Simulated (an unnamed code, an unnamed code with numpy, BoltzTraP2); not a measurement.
# O: gap and masses at several levels of theory

Which level of theory is worth its cost for the band edges of O?

Calculated with the unnamed code; DFT PBEsol, scalar-relativistic, plane waves, PAW, in the first sound run; inputs show where later runs differ.

Most raw output is cut from this account.

### Step 1. The structure

It takes space group C2/m (No. 12, monoclinic). The conventional cell has a = 6.456 Å, b = 3.782 Å, c = 5.060 Å, α = 90.00°, β = 125.17°, γ = 90.00°. Nearest to O lie 1 O at 1.21 Å.

### Step 2. Relaxing the structure

Gaps and masses hang on the geometry, which is therefore relaxed at this level first.

input.yaml reads:

```yaml
crystal:
  lattice:
    - [3.2272475372, -1.8911116518, -0.0797382374]
    - [3.2272475372, 1.8911116518, -0.0797382374]
    - [-2.811692269, 0.0, 4.2066417988]
  atoms:
    - { symbol: O, position: [0.016318139, 0.016318139, 0.1303685839], spin: 0.61 }
    - { symbol: O, position: [0.983681861, 0.983681861, 0.8696314161], spin: 0.61 }
kpoints:
  mp_grid: { grid: [10, 10, 8] }
hamiltonian:
  xc: pbesol
scf:
  occupations: { method: gaussian, width: 0.02 }
output:
  forces: true
  stress: true
  eigenvalues: true
  populations: true
  write_density: true
  write_potential: true
  elf: true
  volumetric_format: npy
magnetization:
  spin_polarized: true
relax:
  adjacent_minimum: "off"
  f_tol: 0.005
  max_steps: 80
  cell: { stress_tol: 0.05 }
```

Started as:

```console
$ dft run input.yaml --threads 2 --pin off --max-ram 5120MiB --backend cpu --events-out ev --progress --plain --runs-dir out
```

Wall time 13 s (2 threads of Intel Xeon Platinum 8375C at 2.90GHz (Ice Lake), shared host); peak memory 0.56 GiB.

Little changed from the start: no atom moved by 0.005 Å and no cell edge by 0.1 %.

This step gave:

- free energy: -1116.5814 eV
- magnetization: 2.000 μB
- absolute magnetization: 2.035 μB
- site moments: 0.5513, 0.5513 μB
- pressure: 0.01207 GPa
- energy per atom: -558.2907 eV
- volume per atom: 25.25 Å³
- gap by spin: 6.082, 6.675 eV
- VBM k: -0.5, -0.5, 0
- CBM k: 0, -0.5, -0.5
- gap on the ground-state mesh: 1.826 eV
- direct gap on the ground-state mesh: 1.955 eV

### Step 3. Effective masses

Central differences along 13 directions give the curvature at each extremum. Two step lengths are used, which the caption names.

input.yaml, the sections that differ from step 2:

```yaml
scf:
  occupations: { method: gaussian, width: 0.01 }
  n_extra_bands: 8
output:
  eigenvalues: true
  populations: true
  eigenstates:
    kpoints:
      - [0.0, -0.5, -0.5]
      - [0.004109059, -0.495890941, -0.503579958]
      - [-0.002407838, -0.497592162, -0.5]
      - [-0.000101526, -0.500101526, -0.494643937]
      - [0.001202945, -0.495391858, -0.502531412]
      - [0.004608142, -0.498797055, -0.502531412]
      - [0.002833754, -0.497166246, -0.498744104]
      - [0.002977333, -0.497022667, -0.506318721]
      [... 204 more points cut here ...]
checkpoint:
  read: start.run
  write: ck
  compress: false
  write_wavefunctions: false
  write_every: 100000
# crystal, kpoints, hamiltonian, magnetization: as in step 2
# relax: removed
```

Wall time 7.1 s (2 threads); peak memory 0.54 GiB.

This step gave:

```
gap by spin                     : 6.081, 6.675 eV
gap                             : 1.826 eV
least direct gap at the extrema : 1.972 eV
```

Principal masses from central differences at 0.008 and 0.03 1/Å; none where several bands meet, where no mass tensor could be fitted or where the gap at the point is too small for a parabola. Band extrema:

| band | point | k1 | k2 | k3 | valleys in the zone | degeneracy | E - E_VBM (eV) | direct gap there (eV) | m1 (m_e) | m2 (m_e) | m3 (m_e) | DOS mass of one valley (m_e) | conductivity mass (m_e) | non-parabolicity (1/eV) |
| --- | --- | --- | --- | --- | --- | --- | --- | --- | --- | --- | --- | --- | --- | --- |
| conduction | L_2 | 0 | -0.5 | -0.5 | 2 | 1 | 1.826 | 1.972 | 3.06 | 4.14 | 18.3 | 6.14 | 4.81 | - |
| conduction | Γ | 0 | 0 | 0 | 1 | 1 | 1.951 | 2.056 | 5.6 | 7.97 | 14.1 | 8.57 | 8 | - |
| conduction | M_2 | -0.5 | -0.5 | -0.5 | 1 | 1 | 1.971 | 2.073 | 4.73 | 11.7 | 57.6 | 14.7 | 9.56 | - |
| valence | Y_2 | -0.5 | -0.5 | 0 | 1 | 1 | 0 | 2.167 | - | - | - | - | - | - |

At this level the gap is 1.83 eV. The cell carries a net spin moment of 2.00 μB and an absolute one of 2.04 μB.

### Step 4. Self-consistent run, r2SCAN

The same cell under r2SCAN, with the cutoff that its files recommend.

This step: DFT r2SCAN, scalar-relativistic, plane waves, PAW (unnamed code).

input.yaml, the sections that differ from step 3:

```yaml
hamiltonian:
  xc: r2scan
scf:
  occupations: { method: gaussian, width: 0.01 }
output:
  forces: true
  stress: true
  eigenvalues: true
  populations: true
# crystal, kpoints, magnetization: as in step 3
# checkpoint: removed
```

Run time: 17 s. Hardware: 2 threads; peak memory 0.73 GiB.

This step gave:

| Quantity | Value |
| --- | --- |
| free energy | -1131.9993 eV |
| absolute magnetization | 2.077 μB |
| site moments | 0.5766, 0.5766 μB |
| pressure | -0.6109 GPa |
| energy per atom | -565.9996 eV |
| gap by spin | 7.191, 7.214 eV |
| gap on the ground-state mesh | 2.964 eV |
| direct gap on the ground-state mesh | 3.094 eV |

At this level the gap is 2.96 eV on the k-mesh of the self-consistent run, which can miss the band edges. The cell carries a net spin moment of 2.00 μB and an absolute one of 2.08 μB.

### Step 5. Curvature at the band edges, r2SCAN

input.yaml reads:

```yaml
crystal:
  lattice:
    - [3.2272475372, -1.8911116518, -0.0797382374]
    - [3.2272475372, 1.8911116518, -0.0797382374]
    - [-2.811692269, 0.0, 4.2066417988]
  atoms:
    - { symbol: O, position: [0.016318139, 0.016318139, 0.1303685839], spin: 0.63 }
    - { symbol: O, position: [0.983681861, 0.983681861, 0.8696314161], spin: 0.63 }
kpoints:
  mp_grid: { grid: [10, 10, 8] }
hamiltonian:
  xc: r2scan
scf:
  occupations: { method: gaussian, width: 0.01 }
  n_extra_bands: 8
output:
  eigenvalues: true
  populations: true
  eigenstates:
    kpoints:
      - [0.0, -0.5, -0.5]
      - [0.004109059, -0.495890941, -0.503579958]
      - [-0.002407838, -0.497592162, -0.5]
      - [-0.000101526, -0.500101526, -0.494643937]
      - [0.001202945, -0.495391858, -0.502531412]
      - [0.004608142, -0.498797055, -0.502531412]
      - [0.002833754, -0.497166246, -0.498744104]
      - [0.002977333, -0.497022667, -0.506318721]
      [... 204 more points cut here ...]
magnetization:
  spin_polarized: true
checkpoint:
  read: start.run
  write: ck
  compress: false
  write_wavefunctions: false
  write_every: 100000
```

Elapsed: 13 s, on 2 threads; peak memory 0.69 GiB.

This step gave:

| Item | Value |
| --- | --- |
| gap | 2.964 eV |
| least direct gap at the extrema | 3.101 eV |

Principal masses from central differences at 0.008 and 0.03 1/Å; none where several bands meet, where no mass tensor could be fitted or where the gap at the point is too small for a parabola. Band extrema:

| band | point | k1 | k2 | k3 | valleys in the zone | degeneracy | E - E_VBM (eV) | direct gap there (eV) | m1 (m_e) | m2 (m_e) | m3 (m_e) | DOS mass of one valley (m_e) | conductivity mass (m_e) | non-parabolicity (1/eV) |
| --- | --- | --- | --- | --- | --- | --- | --- | --- | --- | --- | --- | --- | --- | --- |
| conduction | L_2 | 0 | -0.5 | -0.5 | 2 | 1 | 2.964 | 3.101 | 2.9 | 3.87 | 16.4 | 5.69 | 4.52 | - |
| conduction | Γ | 0 | 0 | 0 | 1 | 1 | 3.103 | 3.202 | 5.51 | 9.38 | 19.9 | 10.1 | 8.86 | - |
| conduction | M_2 | -0.5 | -0.5 | -0.5 | 1 | 1 | 3.123 | 3.217 | 4.76 | 10.1 | 54.1 | 13.7 | 9.15 | - |
| valence | Y_2 | -0.5 | -0.5 | 0 | 1 | 1 | 0 | 3.329 | 4.98 | 9.44 | 37.7 | 12.1 | 9.01 | - |

The gap goes from 1.83 eV at the first level to 2.96 eV.

### Step 6. The levels side by side

This step: a comparison of the levels above (unnamed code with numpy post-processing).

Conductivity masses. Electrons: thermal values at 300 K, over all valleys and branches. Holes: thermal values at 300 K, over all valleys and branches. CPU times add up the ground-state, band and mass runs of each level on shared hosts; where the first level's ground state is a relaxation, they do not compare like with like.

| level | gap (eV) | VBM | CBM | electron conductivity mass (mₑ) | hole conductivity mass (mₑ) | CPU (s) |
| --- | --- | --- | --- | --- | --- | --- |
| PBEsol, PAW | 1.826 | Y2 | L2 | 7.48 | 16 | 55 |
| r2SCAN, PAW | 2.964 | Y2 | L2 | 6.74 | 18.4 | 92 |

### Step 7. Outcome

```
PBEsol, PAW : gap 1.83 eV, Y2 to L2, electron conductivity mass 7.48 mₑ
r2SCAN, PAW : gap 2.96 eV, Y2 to L2, electron conductivity mass 6.74 mₑ
```

**Reading.** The electron mass moves less than the gap (6.7 to 7.5 mₑ), so the choice among these levels matters little for it. Every level here is semilocal, and such functionals tend to give gaps that are too small, so their spread is no measure of the error. All levels share one cell, so the differences come from the level of theory, with the cutoffs and files that go with it.

[Launcher and loader lines and one remark on files are left out of these logs.]

[Logs are printed without paths, hosts, clocks, repeated set-up lines and the standing remarks that a program may print on its own settings, such as how far it seeks lower states.]

[Hosts, paths, dates, database ids (printed as entryN), source tags and the programs' standing remarks are cut or masked in the printed files.]
